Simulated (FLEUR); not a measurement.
# Collinear magnetic orders of NiI2 with FLEUR

Aim: find out whether NiI2 carries moments, and which collinear order costs least.

Method: PBE with U = 6 eV on Ni d; all-electron FLAPW, Dirac cores, scalar-relativistic bands, in FLEUR MaX-R8.1.

The database entry behind the starting cell differs from later determinations by our own check (an axis about 0.9 % short against later determinations), so it need not match the best structure at ambient conditions.

**1. The starting structure**

The structure is trigonal, space group R-3m (No. 166). The conventional cell has a = 3.892 Å, b = 3.892 Å, c = 19.634 Å, α = 90.00°, β = 90.00°, γ = 120.00°. Nearest to Ni lie 6 I at 2.78 Å. Nearest to I lie 3 Ni at 2.78 Å. Farther neighbours and most contacts between anions are not listed.

Coordinates:

```xyz
3
Lattice="1.9460 1.1235 6.5447 -1.9460 1.1235 6.5447 0.0000 -2.2470 6.5447" Properties=species:S:1:pos:R:3 pbc="T T T"
Ni    0.0000    0.0000    0.0000
I     0.0000    0.0000    4.9085
I     0.0000    0.0000   14.7255
```

**2. Order 1, typed as ferro +**

The parallel start comes first: it shows whether parallel moments hold. The U counters the self-interaction that shrinks the moments of a localised shell.

inpgen writes inp.xml from crystal.txt; cutoffs, mixing, functional, smearing and local orbitals are then set in the file. The k list default-1 (kpts.xml, not shown) is a Γ-centred 8×8×8 mesh; where the ranks do not divide the number of points, some are split in two of half the weight.

inp.xml reads:

```
<?xml version="1.0" encoding="UTF-8" standalone="no"?>
<fleurInput fleurInputVersion="0.39">
   <comment>
      NiI2
   </comment>
   <calculationSetup>
      <cutoffs Kmax="3.6" Gmax="10.8" GmaxXC="10.8" numbands="0"/>
      <scfLoop itmax="120" minDistance="0.0001" maxIterBroyd="15" imix="Anderson" alpha="0.05" precondParam="0.0" spinf="2.0" sdNocoIR="T"/>
      <coreElectrons ctail="T" frcor="F" kcrel="0" coretail_lmax="0"/>
      <xcFunctional name="pbe" relativisticCorrections="F"/>
      <magnetism jspins="2"/>
      <soc l_soc="F" theta="0.0" phi="0.0" spav="F"/>
      <expertModes spex="0" secvar="F"/>
      <geometryOptimization l_f="F" forcealpha="1.0" forcemix="BFGS" epsdisp="0.00001" epsforce="0.00001"/>
      <ldaU l_linMix="F" mixParam="0.05" spinf="1.0"/>
   </calculationSetup>
   <cell>
      <bzIntegration valenceElectrons="52.0" mode="hist" fermiSmearingEnergy="0.00183747">
         <kPointListSelection listName="default-1"/>
         <xi:include xmlns:xi="http://www.w3.org/2001/XInclude" href="kpts.xml"> </xi:include>
      </bzIntegration>
      <xi:include xmlns:xi="http://www.w3.org/2001/XInclude" href="sym.xml"> </xi:include>
      <bulkLattice scale="1.0">
         <bravaisMatrix>
            <row-1>    3.6774070384527024     2.1231519435190194    12.3676275768617909</row-1>
            <row-2>   -3.6774070384527024     2.1231519435190194    12.3676275768617909</row-2>
            <row-3>    0.0000000000000000    -4.2463038871892165    12.3676275768428940</row-3>
         </bravaisMatrix>
      </bulkLattice>
   </cell>
   <atomSpecies>
      <species name="Nickel (Ni2.001" element="Ni" atomicNumber="28">
         <mtSphere radius="2.56" gridPoints="847" logIncrement="0.015"/>
         <atomicCutoffs lmax="10" lnonsphr="8"/>
         <electronConfig flipSpins="F">
            <coreConfig>(1s1/2) (2s1/2) (2p1/2) (2p3/2)</coreConfig>
            <valenceConfig>(3s1/2) (3p1/2) (3p3/2) (4s1/2) (3d3/2) (3d5/2)</valenceConfig>
            <stateOccupation state="(3d3/2)" spinUp="2.0" spinDown="1.2"/>
            <stateOccupation state="(3d5/2)" spinUp="3.0" spinDown="1.8"/>
         </electronConfig>
         <energyParameters s="4" p="4" d="3" f="4"/>
         <ldaU l="2" U="6.0" J="0.0" l_amf="F"/>
         <lo type="SCLO" l="0" n="3" eDeriv="0"/>
         <lo type="SCLO" l="1" n="3" eDeriv="0"/>
      </species>
      <species name="Iodine (I)" element="I" atomicNumber="53">
         <mtSphere radius="2.56" gridPoints="847" logIncrement="0.015"/>
         <atomicCutoffs lmax="10" lnonsphr="8"/>
         <electronConfig flipSpins="F">
            <coreConfig>(1s1/2) (2s1/2) (2p1/2) (2p3/2) (3s1/2) (3p1/2) (3p3/2) (4s1/2) (3d3/2) (3d5/2) (4p1/2) (4p3/2)</coreConfig>
            <valenceConfig>(5s1/2) (4d3/2) (4d5/2) (5p1/2) (5p3/2)</valenceConfig>
            <stateOccupation state="(5p1/2)" spinUp="0.833333" spinDown="0.833333"/>
            <stateOccupation state="(5p3/2)" spinUp="1.666667" spinDown="1.666667"/>
         </electronConfig>
         <energyParameters s="5" p="5" d="5" f="4"/>
         <lo type="SCLO" l="2" n="4" eDeriv="0"/>
      </species>
   </atomSpecies>
   <atomGroups>
      <atomGroup species="Nickel (Ni2.001">
         <relPos label="                   1">.0000000000 .0000000000 .0000000000</relPos>
         <force calculate="T" relaxXYZ="TTT"/>
      </atomGroup>
      <atomGroup species="Iodine (I)">
         <relPos label="                   2">1.000/4.000 1.000/4.000 1.000/4.000</relPos>
         <relPos label="                   3">-1.000/4.000 -1.000/4.000 -1.000/4.000</relPos>
         <force calculate="T" relaxXYZ="TTT"/>
      </atomGroup>
   </atomGroups>
   <output dos="F" band="F" slice="F">
      <bandDOS minEnergy="-.5*Htr" maxEnergy="0.5*Htr" sigma="0.015" storeEVData="T"/>
      <plotting iplot="0" polar="F">
         <plot TwoD="T" vec1="  1.0  0.0  0.0" vec2="  0.0  1.0  0.0" vec3="  0.0  0.0  1.0" zero="  0.0  0.0  0.0" file="plot"/>
      </plotting>
      <moessbauerParams electricFieldGradient="F" isomerShift="F" coreHyperfine="F" valenceHyperfine="F"/>
   </output>
</fleurInput>
```

crystal.txt reads:

```
NiI2
&input film=F cartesian=F /
1.94599999999  1.12352362381  6.54466666670
-1.94599999999  1.12352362381  6.54466666670
0.00000000000  -2.24704724770  6.54466666669
1.8897261246
1.0 1.0 1.0

3
28 0.00000000000  0.00000000000  0.00000000000 : 2.001
53 0.25000000000  0.25000000000  0.25000000000
53 0.75000000000  0.75000000000  0.75000000000

&kpt div1=8 div2=8 div3=8 gamma=T /
```

Started as:

```bash
$ OMP_NUM_THREADS=1 inpgen -f crystal.txt > inpgen.log  # inp.xml is then edited as shown
$ OMP_NUM_THREADS=1 mpirun -n 4 fleur_MPI > fleur.log
```

What it wrote:

```text
Welcome to FLEUR        (www.flapw.de)
      MaX-Release 8.1          (www.max-centre.eu)

 ========== k-point set info ==========
 Selected k-point list: default-1
 k-point list type: mesh
 0 x 0 x 0
 Number of k points: 68

 ------------Calculation Setup---------------------------
 Number of MPI-tasks      :            4
 Number of PE/node        :            4
 Number of OMP-threads    :            1
 k-points in parallel     :            4
 pe's per k-point         :            1
 No of k-point loops      :           17
 Eigenvalue solver        :       lapack
 Number of basis functions:          507
 Approximate size of matrices (H+S) per k-point:         0.004 GB
 --------------------------------------------------------
 no density matrix found ... skipping LDA+U
 Reset of history
 Iteration:     1   Distance:      24.46670941 me/bohr^3
 Iteration:     2   Distance:      24.64223249 me/bohr^3
 Iteration:     3   Distance:      20.27071032 me/bohr^3
 Iteration:     4   Distance:      13.32231794 me/bohr^3
 Iteration:     5   Distance:      16.59714199 me/bohr^3
 Iteration:     6   Distance:       9.26594566 me/bohr^3
 Iteration:     7   Distance:      10.87195817 me/bohr^3
 Iteration:     8   Distance:       9.29370652 me/bohr^3
 Iteration:     9   Distance:       5.83400505 me/bohr^3
 Iteration:    10   Distance:       5.74608496 me/bohr^3
[... 12 iterations left out ...]
 Iteration:    23   Distance:       0.03488772 me/bohr^3
 Iteration:    24   Distance:       0.02297719 me/bohr^3
 Iteration:    25   Distance:       0.03977593 me/bohr^3
 Iteration:    26   Distance:       0.00561048 me/bohr^3
 Iteration:    27   Distance:       0.00242418 me/bohr^3
 Iteration:    28   Distance:       0.00232195 me/bohr^3
 Iteration:    29   Distance:       0.00063286 me/bohr^3
 Iteration:    30   Distance:       0.00014471 me/bohr^3
 Iteration:    31   Distance:       0.00013326 me/bohr^3
 Iteration:    32   Distance:       0.00007053 me/bohr^3

 ********************************************************************
 Run finished successfully
 Stop message:
   all done
 ********************************************************************

--- out.xml (last complete iteration) ---
<iteration numberForCurrentRun="   32" overallNumber="   32">
         [... left out ...]
         <bandgap value="1.2561799662" units="eV"/>
         <sumValenceSingleParticleEnergies value="-49.3115328990" units="Htr"/>
         <FermiEnergy value="0.1811381641" units="Htr"/>
         <valenceDensity>
            <mtCharges spin="1">
               <mtCharge atomType="1" total="9.3763152" s="1.2183979" p="3.2134141" d="4.9253591" f="0.0154302"/>
               <mtCharge atomType="2" total="7.4970576" s="0.8174728" p="1.6640280" d="5.0101641" f="0.0043069"/>
            </mtCharges>
            <mtCharges spin="2">
               <mtCharge atomType="1" total="7.8030128" s="1.2115633" p="3.2111721" d="3.3626472" f="0.0143581"/>
               <mtCharge atomType="2" total="7.3434156" s="0.8126160" p="1.5175632" d="5.0084189" f="0.0038691"/>
            </mtCharges>
            <spinDependentCharge spin="1" total="27.0000000" interstitial="2.6295697" mtSpheres="24.3704303"/>
            <spinDependentCharge spin="2" total="25.0000000" interstitial="2.5101559" mtSpheres="22.4898441"/>
            <totalCharge value="52.0000000000"/>
         </valenceDensity>
         [... left out ...]
         <allElectronCharges>
            <spinDependentCharge spin="1" total="68.0000000" interstitial="2.6298198" mtSpheres="65.3701802"/>
            <spinDependentCharge spin="2" total="66.0000000" interstitial="2.5104045" mtSpheres="63.4895954"/>
            <totalCharge value="133.9999999796"/>
         </allElectronCharges>
         <magneticMomentsInMTSpheres units="muBohr">
            <globalMagMoment atomType="1" vec="0.00000   0.00000   1.57330"/>
            <localMagMoment atomType="1" vec="0.00000   0.00000   1.57330"/>
            <globalMagMoment atomType="2" vec="0.00000   0.00000   0.15364"/>
            <localMagMoment atomType="2" vec="0.00000   0.00000   0.15364"/>
         </magneticMomentsInMTSpheres>
         <moessbauerParams unitsHFF="kG" unitsIS="e/bohr^3" unitsEFG="Htr/bohr^2">
         </moessbauerParams>
         <totalEnergy value="   -15758.9053244710" units="Htr">
            <sumOfEigenvalues value="    -9547.8794951828">
               <coreElectrons value="-9498.5679622838"/>
               <valenceElectrons value="-49.3115328990"/>
            </sumOfEigenvalues>
            <densityCoulombPotentialIntegral value="-25626.9987383987"/>
            <densityEffectivePotentialIntegral value="-26183.9832516115"/>
            <chargeDenXCDenIntegral value="-426.9748264820"/>
            <FockExchangeEnergyValence value="0.0000000000"/>
            <FockExchangeEnergyCore value="0.0000000000"/>
            <atomTypeDependentContributions atomType="1">
               <electronNucleiInteractionDifferentMTs value="1824.8482309281"/>
               <MadelungTerm value="-7.7273403145"/>
            </atomTypeDependentContributions>
            <atomTypeDependentContributions atomType="2">
               <electronNucleiInteractionDifferentMTs value="17268.1125486974"/>
               <MadelungTerm value="-54.7032550671"/>
            </atomTypeDependentContributions>
            <dftUCorrection value="-0.8564897889"/>
            <tkbTimesEntropy value="0.0000000000"/>
            <freeEnergy value="-15758.9053244710"/>
            <extrapolationTo0K value="-15758.9053244710"/>
         </totalEnergy>
         <ldaUDensityMatrix>
            <densityMatrixFor spin="1" atomType="1" uIndex="1" l="2" U="6.00000000" J="0.00000000">
               (+0.98230,+0.00000) (+0.00000,+0.00000) (+0.00000,+0.00000) (+0.00000,-0.01301) (+0.00000,+0.00000)
               (+0.00000,+0.00000) (+0.99337,+0.00000) (+0.00000,+0.00000) (+0.00000,+0.00000) (+0.00000,+0.01301)
               (+0.00000,+0.00000) (+0.00000,+0.00000) (+0.97400,+0.00000) (+0.00000,+0.00000) (+0.00000,+0.00000)
               (+0.00000,+0.01301) (+0.00000,+0.00000) (+0.00000,+0.00000) (+0.99337,+0.00000) (+0.00000,+0.00000)
               (+0.00000,+0.00000) (+0.00000,-0.01301) (+0.00000,+0.00000) (+0.00000,+0.00000) (+0.98230,+0.00000)
            </densityMatrixFor>
            <densityMatrixFor spin="2" atomType="1" uIndex="1" l="2" U="6.00000000" J="0.00000000">
               (+0.73406,+0.00000) (+0.00000,+0.00000) (+0.00000,+0.00000) (+0.00000,+0.34346) (+0.00000,+0.00000)
               (+0.00000,+0.00000) (+0.46318,+0.00000) (+0.00000,+0.00000) (+0.00000,+0.00000) (+0.00000,-0.34346)
               (+0.00000,+0.00000) (+0.00000,+0.00000) (+0.96817,+0.00000) (+0.00000,+0.00000) (+0.00000,+0.00000)
               (+0.00000,-0.34346) (+0.00000,+0.00000) (+0.00000,+0.00000) (+0.46318,+0.00000) (+0.00000,+0.00000)
               (+0.00000,+0.00000) (+0.00000,+0.34346) (+0.00000,+0.00000) (+0.00000,+0.00000) (+0.73406,+0.00000)
            </densityMatrixFor>
         </ldaUDensityMatrix>
         <ldaUDensityMatrixConvergence>
            <distance spin="1" distance="0.000002"/>
            <distance spin="2" distance="0.000004"/>
         </ldaUDensityMatrixConvergence>
         <densityConvergence units="me/bohr^3">
            <chargeDensity spin="1" distance="0.0000510866"/>
            <chargeDensity spin="2" distance="0.0000443420"/>
            <overallChargeDensity distance="0.0000646326"/>
            <spinDensity distance="0.0000705318"/>
         </densityConvergence>
      </iteration>
```

Run time: 96 s. Hardware: 4 MPI ranks of Intel Xeon 6975P-C (Granite Rapids), shared host; peak memory 0.36 GiB.

Spin moment in the muffin-tin sphere by atom:

```tsv
atom	spin moment in the muffin-tin sphere (μB)
Ni1	1.57
I2	0.15
I3	0.15
```

Read from the output:

```
free energy                                                       : -428821.6596 eV
program's band gap on this mesh (in a metal only a level spacing) : 1.256 eV
magnetization                                                     : 2 μB
final state                                                       : ferromagnetic
```

After 32 cycles the largest moment stands at 1.57 μB.

[end of part 1 of 2]

[Logs and program files are shortened in this print: banners, set-up blocks, solver, clock and traceback lines can be left out without a mark of their own.]

[Logs are printed without paths, hosts, clocks, repeated set-up lines and the standing remarks that a program may print on its own settings, such as how far it seeks lower states.]

[Hosts, paths, dates, database ids (printed as entryN), source tags and the programs' standing remarks are cut or masked in the printed files.]

[Where a cell is said to come from a database of computed structures, the database is the Materials Project.]
